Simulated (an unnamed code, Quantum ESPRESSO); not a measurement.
# RbCdF3 (Pm-3m): Raman and infrared activity

Wanted: vibrational spectra of RbCdF3 (Pm-3m) from linear and non-linear response.

Main program and level: Quantum ESPRESSO 8.0 development, patched; DFT LDA, scalar-relativistic, plane waves, PseudoDojo norm-conserving pseudopotentials.

Report form: the programs' logs are mostly left out.

### Step 1. The starting structure

It takes space group Pm-3m (No. 221, cubic). The conventional cell has a = 4.425 Å, b = 4.425 Å, c = 4.425 Å, α = 90.00°, β = 90.00°, γ = 90.00°. Nearest to Rb lie 12 F at 3.13 Å. Cd has 6 F at 2.21 Å nearest. F has 2 Cd at 2.21 Å and 4 Rb at 3.13 Å nearest. Farther neighbours and most contacts between anions are not listed.

Coordinates:

```cif
data_structure
_symmetry_space_group_name_H-M 'Pm-3m'
_symmetry_Int_Tables_number 221
_cell_length_a 4.4250
_cell_length_b 4.4250
_cell_length_c 4.4250
_cell_angle_alpha 90.000
_cell_angle_beta 90.000
_cell_angle_gamma 90.000
_cell_volume 86.64
loop_
_atom_site_label
_atom_site_type_symbol
_atom_site_symmetry_multiplicity
_atom_site_Wyckoff_symbol
_atom_site_fract_x
_atom_site_fract_y
_atom_site_fract_z
_atom_site_occupancy
Rb1 Rb 1 a 0.00000 0.00000 0.00000 1
Cd1 Cd 1 b 0.50000 0.50000 0.50000 1
F1 F 3 c 0.00000 0.50000 0.50000 1
```

### Step 2. A probe with smearing

Before anything dear is run, a loose run with smearing shows whether this is a metal and how far the cell is from rest.

probe.in reads:

```
&control
   calculation = 'scf'
   prefix = 'x'
   outdir = './tmp'
   pseudo_dir = './pseudo'
   tprnfor = .true.
   tstress = .true.
   verbosity = 'high'
/
&system
   ibrav = 0
   nat = 5
   ntyp = 3
   ecutwfc = 94.0
   occupations = 'smearing'
   smearing = 'gaussian'
   degauss = 0.01
/
&electrons
   conv_thr = 1.0d-07
   mixing_beta = 0.7
   electron_maxstep = 100
/
ATOMIC_SPECIES
 Rb     85.4678  Rb.upf
 Cd    112.4140  Cd.upf
 F      18.9984  F.upf
CELL_PARAMETERS angstrom
     4.424980730    0.000000000    0.000000000
     0.000000000    4.424980730    0.000000000
     0.000000000    0.000000000    4.424980730
ATOMIC_POSITIONS crystal
 Rb     0.000000000   0.000000000   0.000000000
 Cd     0.500000000   0.500000000   0.500000000
 F      0.000000000   0.500000000   0.500000000
 F      0.500000000   0.000000000   0.500000000
 F      0.500000000   0.500000000   0.000000000
K_POINTS automatic
 4 4 4 0 0 0
```

The run is started by

```
> OMP_NUM_THREADS=1 mpirun -n 8 pw.x -nk 8 -in probe.in > probe.out
```

This step gave:

| Quantity | Value |
| --- | --- |
| volume per atom | 17.33 Å³ |
| pressure | -4.441 GPa |
| gap on the k-mesh | 2.919 eV |

A gap of 2.9 eV opens on this mesh, so the crystal is taken as an insulator; the start stands at -4.4 GPa.

### Step 3. Relaxation

Frequencies change by per cents with a per cent of volume, so the structure is first brought to rest at this level of theory.

relax.in, as its differences from probe.in of step 2:

```diff
@@ -1,3 +1,3 @@
 &control
-   calculation = 'scf'
+   calculation = 'vc-relax'
    prefix = 'x'
@@ -7,3 +7,5 @@
    tstress = .true.
-   verbosity = 'high'
+   forc_conv_thr = 2.0d-05
+   etot_conv_thr = 1.0d-07
+   nstep = 40
 /
@@ -14,10 +16,14 @@
    ecutwfc = 94.0
-   occupations = 'smearing'
-   smearing = 'gaussian'
-   degauss = 0.01
+   occupations = 'fixed'
+   nbnd = 27
 /
 &electrons
-   conv_thr = 1.0d-07
+   conv_thr = 1.0d-11
    mixing_beta = 0.7
    electron_maxstep = 100
+/
+&ions
+/
+&cell
+   press_conv_thr = 0.2
 /
```

The run is started by

```
> OMP_NUM_THREADS=1 mpirun -n 8 pw.x -nk 8 -in relax.in > relax.out
```

The steps of the relaxation:

| step | energy less that of the first step (eV) | largest force (eV/Å) | pressure (GPa) | volume (Å³) |
| --- | --- | --- | --- | --- |
| 1 | 0.0000 | 0.0000 | -4.44 | 86.64 |
| 2 | -0.0461 | 0.0000 | -3.10 | 84.69 |
| 3 | -0.0815 | 0.0000 | -0.78 | 81.83 |
| 4 | -0.0836 | 0.0000 | 0.07 | 80.91 |
| 5 | -0.0836 | 0.0000 | 0.00 | 80.98 |
| 6 | -0.0836 | 0.0000 | 0.00 | 80.98 |
| 7 | -0.0785 | 0.0000 | -0.14 | 80.98 |

| conventional cell, symmetrised | before | after | change |
| --- | --- | --- | --- |
| a (Å) | 4.425 | 4.326 | -2.2 % |
| b (Å) | 4.425 | 4.326 | -2.2 % |
| c (Å) | 4.425 | 4.326 | -2.2 % |
| volume (Å³/atom) | 17.33 | 16.20 | -6.5 % |

The relaxed structure:

```xyz
5
Lattice="4.3264 0.0000 0.0000 0.0000 4.3264 0.0000 0.0000 0.0000 4.3264" Properties=species:S:1:pos:R:3 pbc="T T T"
Rb    0.0000    0.0000    0.0000
Cd    2.1632    2.1632    2.1632
F     0.0000    2.1632    2.1632
F     2.1632    0.0000    2.1632
F     2.1632    2.1632    0.0000
```

The last row of the table of steps is pw.x's closing run on a basis chosen anew for the final cell, so its energy can jump.

This step gave:

| Item | Value |
| --- | --- |
| volume per atom | 16.20 Å³ |
| pressure | -0.137 GPa |
| gap on the k-mesh | 2.982 eV |

The volume changes by -6.5 % from the cell with which this run began.

### Step 4. Self-consistent run for the response

The response is built on this ground state, so it is converged far tighter than an energy would need. With a gap, occupations are fixed, which also allows the response to an electric field.

scf.in reads:

```
&control
   calculation = 'scf'
   prefix = 'x'
   outdir = './tmp'
   pseudo_dir = './pseudo'
   tprnfor = .true.
   tstress = .true.
/
&system
   ibrav = 0
   nat = 5
   ntyp = 3
   ecutwfc = 94.0
   occupations = 'fixed'
   nbnd = 27
/
&electrons
   conv_thr = 1.0d-12
   mixing_beta = 0.7
   electron_maxstep = 100
/
ATOMIC_SPECIES
 Rb     85.4678  Rb.upf
 Cd    112.4140  Cd.upf
 F      18.9984  F.upf
CELL_PARAMETERS angstrom
     4.326434614    0.000000000    0.000000000
     0.000000000    4.326434614    0.000000000
     0.000000000    0.000000000    4.326434614
ATOMIC_POSITIONS crystal
 Rb     0.000000000   0.000000000   0.000000000
 Cd     0.500000000   0.500000000   0.500000000
 F      0.000000000   0.500000000   0.500000000
 F      0.500000000   0.000000000   0.500000000
 F      0.500000000   0.500000000   0.000000000
K_POINTS automatic
 4 4 4 0 0 0
```

The run is started by

```
> OMP_NUM_THREADS=1 mpirun -n 8 pw.x -nk 8 -in scf.in > scf.out
```

The cell stands at -0.14 GPa, close enough for phonons.

### Step 5. Linear response at Γ

At q = 0 one unit cell holds all displacements; symmetry groups them into irreducible representations that are solved one by one. The response to a field gives ε∞ and the Born charges, which polar modes need. Third-order response adds the Raman tensors.

ph.in reads:

```
phonons
&inputph
   prefix = 'x'
   outdir = './tmp'
   fildyn = 'g.dyn'
   tr2_ph = 1.0d-18
   epsil = .true.
   lraman = .true.
   elop = .true.
/
0.000000000 0.000000000 0.000000000
```

The run is started by

```
> OMP_NUM_THREADS=1 mpirun -n 8 ph.x -nk 8 -in ph.in > ph.out
```

Numbers from this step:

- miss of the charge sum rule: 5.30e-4 e
- largest acoustic frequency at the zone centre before the sum rule: -1.2 cm⁻¹
- highest optical zone-centre mode (no LO-TO term): 454.2 cm⁻¹
- lowest optical zone-centre mode: 59.28 cm⁻¹
- mean high-frequency dielectric constant: 2.525
- largest Born charge in size (third of the trace): 2.350 e

Born charge (rows field, columns displacement), before the sum rule (e), principal values of the symmetric part by kind of site:

| atom | atoms with these values | low | middle | high | mean |
| --- | --- | --- | --- | --- | --- |
| Rb1 | 1 | 1.25 | 1.25 | 1.25 | 1.25 |
| Cd2 | 1 | 2.35 | 2.35 | 2.35 | 2.35 |
| F3 | 3 | -1.75 | -0.92 | -0.92 | -1.20 |

In full for Cd2:

```
2.35 0.00 0.00
0.00 2.35 0.00
0.00 0.00 2.35
```

High-frequency dielectric tensor:

```
2.53 0.00 0.00
0.00 2.53 0.00
0.00 0.00 2.53
```

The acoustic modes at Γ come out as far as 1.2 cm⁻¹ from zero, where they should vanish, a small numerical error; the Born charges miss their sum rule by 5.3e-4 e, which is good.

### Step 6. Modes with the sum rule

A rigid shift of the crystal must cost nothing, but grids and finite bases break this; the acoustic sum rule is imposed before the matrix is diagonalised again. With Born charges the intensities follow, and the static dielectric tensor.

dynmat.in reads:

```
&input
   fildyn = 'g.dyn'
   asr = 'simple'
   fileig = 'dynmat.eig'
   lperm = .true.
/
```

The run is started by

```
> dynmat.x -in dynmat.in > dynmat.out
```

This step gave:

* lowest optical zone-centre mode: 59.29 cm⁻¹
* mean static dielectric constant: 18.18

Unit eigenvectors of the mass-weighted matrix after the sum rule; no LO-TO term. The modes at Γ (shares of kinetic energy by element, %):

| mode | frequency (cm⁻¹) | symmetry | Rb % | Cd % | F % |
| --- | --- | --- | --- | --- | --- |
| 1 | 0.0 | acoustic | 34 | 44 | 22 |
| 2 | 0.0 | acoustic | 34 | 44 | 22 |
| 3 | 0.0 | acoustic | 34 | 44 | 22 |
| 4 | 59.3 | T1u | 61 | 9 | 30 |
| 5 | 59.3 | T1u | 61 | 9 | 30 |
| 6 | 59.3 | T1u | 61 | 9 | 30 |
| 7 | 62.8 | T2u | 0 | 0 | 100 |
| 8 | 62.8 | T2u | 0 | 0 | 100 |
| 9 | 62.8 | T2u | 0 | 0 | 100 |
| 10 | 115.1 | T1u | 6 | 36 | 58 |
| 11 | 115.1 | T1u | 6 | 36 | 58 |
| 12 | 115.1 | T1u | 6 | 36 | 58 |
| 13 | 454.2 | T1u | 0 | 10 | 90 |
| 14 | 454.2 | T1u | 0 | 10 | 90 |
| 15 | 454.2 | T1u | 0 | 10 | 90 |

Displacements in mode 5 (59.3 cm⁻¹), the largest set to 1:
```
Rb1  0.08 -0.22  0.99
Cd2 -0.03  0.08 -0.34
F3  -0.03  0.23 -1.00
F4  -0.08  0.10 -1.00
F5  -0.08  0.23 -0.44
```

Displacements in mode 11 (115.1 cm⁻¹), the largest set to 1:
```
Rb1 -0.13 -0.04 -0.22
Cd2  0.27  0.08  0.47
F3   0.13 -0.17 -1.00
F4  -0.58  0.04 -1.00
F5  -0.58 -0.17  0.22
```

Degenerate modes summed, no LO-TO term. Infrared lines, with heights relative to the strongest:

| position (cm⁻¹) | lines merged | label | IR intensity, relative |
| --- | --- | --- | --- |
| 59 | 3 | T1u | 39 |
| 63 | 3 | T2u | 0.0 |
| 115 | 3 | T1u | 45 |
| 454 | 3 | T1u | 100 |

Static dielectric tensor (ions relaxed, fixed cell):

```
18.18  0.00  0.00
 0.00 18.18  0.00
 0.00  0.00 18.18
```

The rule moves no optical mode by more than 0.1 cm⁻¹.

### Step 7. Sum rules set otherwise: a sum rule for molecules or wires on a crystal

This rule also removes rotations, which suits wires and not a crystal; it is tried to see the harm.

dynmat.in reads:

```
&input
   fildyn = 'g.dyn'
   asr = 'one-dim'
   fileig = 'dynmat.eig'
   lperm = .true.
/
```

The run is started by

```
> dynmat.x -in dynmat.in > dynmat.out
```

The run ended normally, but on settings that are not sound.

The fault: a sum rule for molecules or wires on a crystal; 1 optical mode is projected out to zero frequency, as if it were a rotation, and the static dielectric tensor is spoilt.

For a crystal the rule has to be 'simple' or 'crystal'.

Zone-centre frequencies as printed; negative means imaginary. Modes:

| mode | frequency (cm⁻¹) |
| --- | --- |
| 1 | 0 |
| 2 | 0 |
| 3 | 0 |
| 4 | 0 |
| 5 | 59.29 |
| 6 | 59.29 |
| 7 | 62.79 |
| 8 | 62.79 |
| 9 | 69.54 |
| 10 | 115.1 |
| 11 | 115.1 |
| 12 | 117.1 |
| 13 | 446 |
| 14 | 454.2 |
| 15 | 454.2 |

### Step 8. Sum rules set otherwise (asr no)

Without the rule the raw error of the acoustic modes shows.

dynmat.in reads:

```
&input
   fildyn = 'g.dyn'
   asr = 'no'
   fileig = 'dynmat.eig'
   lperm = .true.
/
```

The run is started by

```
> dynmat.x -in dynmat.in > dynmat.out
```

This step gave:

| Property | Result |
| --- | --- |
| lowest optical zone-centre mode | 59.28 cm⁻¹ |
| mean static dielectric constant | 18.19 |

Zone-centre frequencies as printed; negative means imaginary. Modes:

| mode | frequency (cm⁻¹) |
| --- | --- |
| 1 | -1.2 |
| 2 | -1.2 |
| 3 | -1.2 |
| 4 | 59.28 |
| 5 | 59.28 |
| 6 | 59.28 |
| 7 | 62.79 |
| 8 | 62.79 |
| 9 | 62.79 |
| 10 | 115.1 |
| 11 | 115.1 |
| 12 | 115.1 |
| 13 | 454.2 |
| 14 | 454.2 |
| 15 | 454.2 |

Against the first rule no mode moves by more than 1.3 cm⁻¹.

### Step 9. The LO-TO splitting (1 0 0)

A longitudinal polar mode sets up a macroscopic field that stiffens it; the term hangs on the direction from which q goes to zero.

dynmat.in reads:

```
&input
   fildyn = 'g.dyn'
   asr = 'simple'
   fileig = 'dynmat.eig'
   q(1) = 1.0
   q(2) = 0.0
   q(3) = 0.0
/
```

The run is started by

```
> dynmat.x -in dynmat.in > dynmat.out
```

Numbers from this step:

| Quantity | Value |
| --- | --- |
| highest mode moved by the LO-TO term | 505.0 cm⁻¹ |

Zone-centre frequencies as printed; negative means imaginary. Modes:

| mode | frequency (cm⁻¹) |
| --- | --- |
| 1 | 0 |
| 2 | 0 |
| 3 | 0 |
| 4 | 59.29 |
| 5 | 59.29 |
| 6 | 62.81 |
| 7 | 62.81 |
| 8 | 62.81 |
| 9 | 85.11 |
| 10 | 115.1 |
| 11 | 115.1 |
| 12 | 193.4 |
| 13 | 454.2 |
| 14 | 454.2 |
| 15 | 505 |

The field moves 3 modes; the highest of them now lies at 505 cm⁻¹, where the highest that moved away lay at 454.

### Step 10. A second program

A second program on the same cell, potentials, cutoff and meshes tests the implementation of the phonon response, not its convergence. Its field response is summed in its own way. Its k mesh is centred on Γ.

This step: DFT LDA, scalar-relativistic, plane waves, PseudoDojo norm-conserving pseudopotentials (unnamed code).

input.yaml reads:

```yaml
crystal:
  lattice:
    - [4.326434614, 0.0, 0.0]
    - [0.0, 4.326434614, 0.0]
    - [0.0, 0.0, 4.326434614]
  atoms:
    - { symbol: Rb, position: [0.0, 0.0, 0.0] }
    - { symbol: Cd, position: [0.5, 0.5, 0.5] }
    - { symbol: F, position: [0.0, 0.5, 0.5] }
    - { symbol: F, position: [0.5, 0.0, 0.5] }
    - { symbol: F, position: [0.5, 0.5, 0.0] }
kpoints:
  mp_grid: { grid: [4, 4, 4] }
hamiltonian:
  xc: lda
  pseudopotentials: { kind: nc, accuracy: standard }
scf:
  occupations: { method: fixed }
output:
  eigenvalues: true
basis:
  ecutwfc: 1278.935
phonons:
  method: dfpt
  dielectric: true
  rigid_motions: translations
  raman: true
```

The run is started by

```
> dft run input.yaml --threads 8 --pin off --max-ram 16384MiB --backend cpu --events-out ev --progress --plain --runs-dir out
```

Elapsed: 2.3 min, on 8 threads; peak memory 3.3 GiB.

Read from the output:

* gap on the k-mesh: 2.981 eV
* sum-rule residual before enforcement: 3.18e-4 eV/Å²
* miss of the charge sum rule: 7.28e-4 e
* estimated error of the dielectric tensor: 0.004934
* estimated error of the Born charges: 0.02266 e
* lowest optical zone-centre mode: 59.37 cm⁻¹
* largest Born charge in size (third of the trace): 2.349 e
* mean static dielectric constant: 18.13

Transverse modes. Infrared lines, with heights relative to the strongest:

| position (cm⁻¹) | label | IR intensity ((D/Å)²/amu), degenerate modes summed, relative |
| --- | --- | --- |
| 59 | T1u | 39 |
| 63 | T2u | 0.0 |
| 115 | T1u | 45 |
| 454 | T1u | 100 |

### Step 11. The two compared: QE PseudoDojo and the unnamed code, PseudoDojo

Worked out from the results:

```yaml
root_mean_square_difference: 0.16 cm⁻¹
largest_difference: 0.26 cm⁻¹
```

The 12 of 12 modes that differ most. Frequencies side by side:

| q (reciprocal lattice) | mode | QE PseudoDojo (cm⁻¹) | unnamed code, PseudoDojo (cm⁻¹) |
| --- | --- | --- | --- |
| 0 0 0 | 4 | 59.29 | 59.37 |
| 0 0 0 | 5 | 59.29 | 59.37 |
| 0 0 0 | 6 | 59.29 | 59.37 |
| 0 0 0 | 7 | 62.81 | 63.07 |
| 0 0 0 | 8 | 62.81 | 63.07 |
| 0 0 0 | 9 | 62.81 | 63.07 |
| 0 0 0 | 10 | 115.1 | 115.2 |
| 0 0 0 | 11 | 115.1 | 115.2 |
| 0 0 0 | 12 | 115.1 | 115.2 |
| 0 0 0 | 13 | 454.2 | 454.2 |
| 0 0 0 | 14 | 454.2 | 454.2 |
| 0 0 0 | 15 | 454.2 | 454.2 |

The two runs side by side. Further quantities:

| quantity | QE PseudoDojo | unnamed code, PseudoDojo |
| --- | --- | --- |
| mean ε∞ | 2.525 | 2.525 |
| largest Born charge in size (e; the first before, the second after the charge sum rule) | 2.35 | 2.349 |
| summed IR intensity ((D/Å)²/amu) | 22.03 | 22.02 |

At the zone centre the largest difference (acoustic modes at Γ apart) is 0.06 % of the highest mode.

### Step 12. Results

- space group after relaxation: Pm-3m
- volume per atom: 16.2 Å³
- gap on the k-mesh: 2.98 eV
- highest optical zone-centre mode (no LO-TO term): 454.2 cm⁻¹
- lowest optical zone-centre mode: 59.3 cm⁻¹
- highest mode moved by the LO-TO term: 505.0 cm⁻¹
- mean high-frequency dielectric constant: 2.53
- largest Born charge in size (third of the trace): 2.35 e
- mean static dielectric constant: 18.2
- imaginary optical modes at the zone centre (no q mesh in this session): none
- largest difference from the unnamed code, PseudoDojo: 0.26 cm⁻¹

In words: No mode is Raman active in this structure; the strongest infrared line lies at 454 cm⁻¹. At the LDA level the optical modes of RbCdF3 (Pm-3m) at the zone centre (no LO-TO term) run from 59 to 454 cm⁻¹. Along the directions run, the highest mode that the macroscopic field moves lies at 505 cm⁻¹. Lattice motion raises the mean dielectric constant from 2.525 to 18.18. Of the 12 optical modes, 9 are infrared active alone and 3 are silent. QE PseudoDojo and the unnamed code, PseudoDojo agree to 0.26 cm⁻¹ (0.06 % of the highest mode compared) on all solved modes but the acoustic ones at Γ, without the LO-TO term. These are harmonic frequencies at zero temperature: anharmonic shifts and linewidths and thermal expansion are left out. The relaxation ran at 94 Ry, under the 102 Ry recommended for these files; the stress of so short a basis can leave the cell about one per cent too small. The unnamed code warns that the cutoff lies 8 % under the one recommended for these files; agreement at one cutoff is not convergence. The build is a development version in which the Raman tensors of release 7.5 are mended; dynmat.x leaves out the electro-optic term of LO lines. The structure comes from a database and need not be the phase that is stable at ambient conditions.

[Host names and launcher messages were left out of these logs when they were recorded.]

[Logs are printed without paths, hosts, clocks, repeated set-up lines and the standing remarks that a program may print on its own settings, such as how far it seeks lower states.]

[Hosts, paths, dates, database ids (printed as entryN), source tags and the programs' standing remarks are cut or masked in the printed files.]
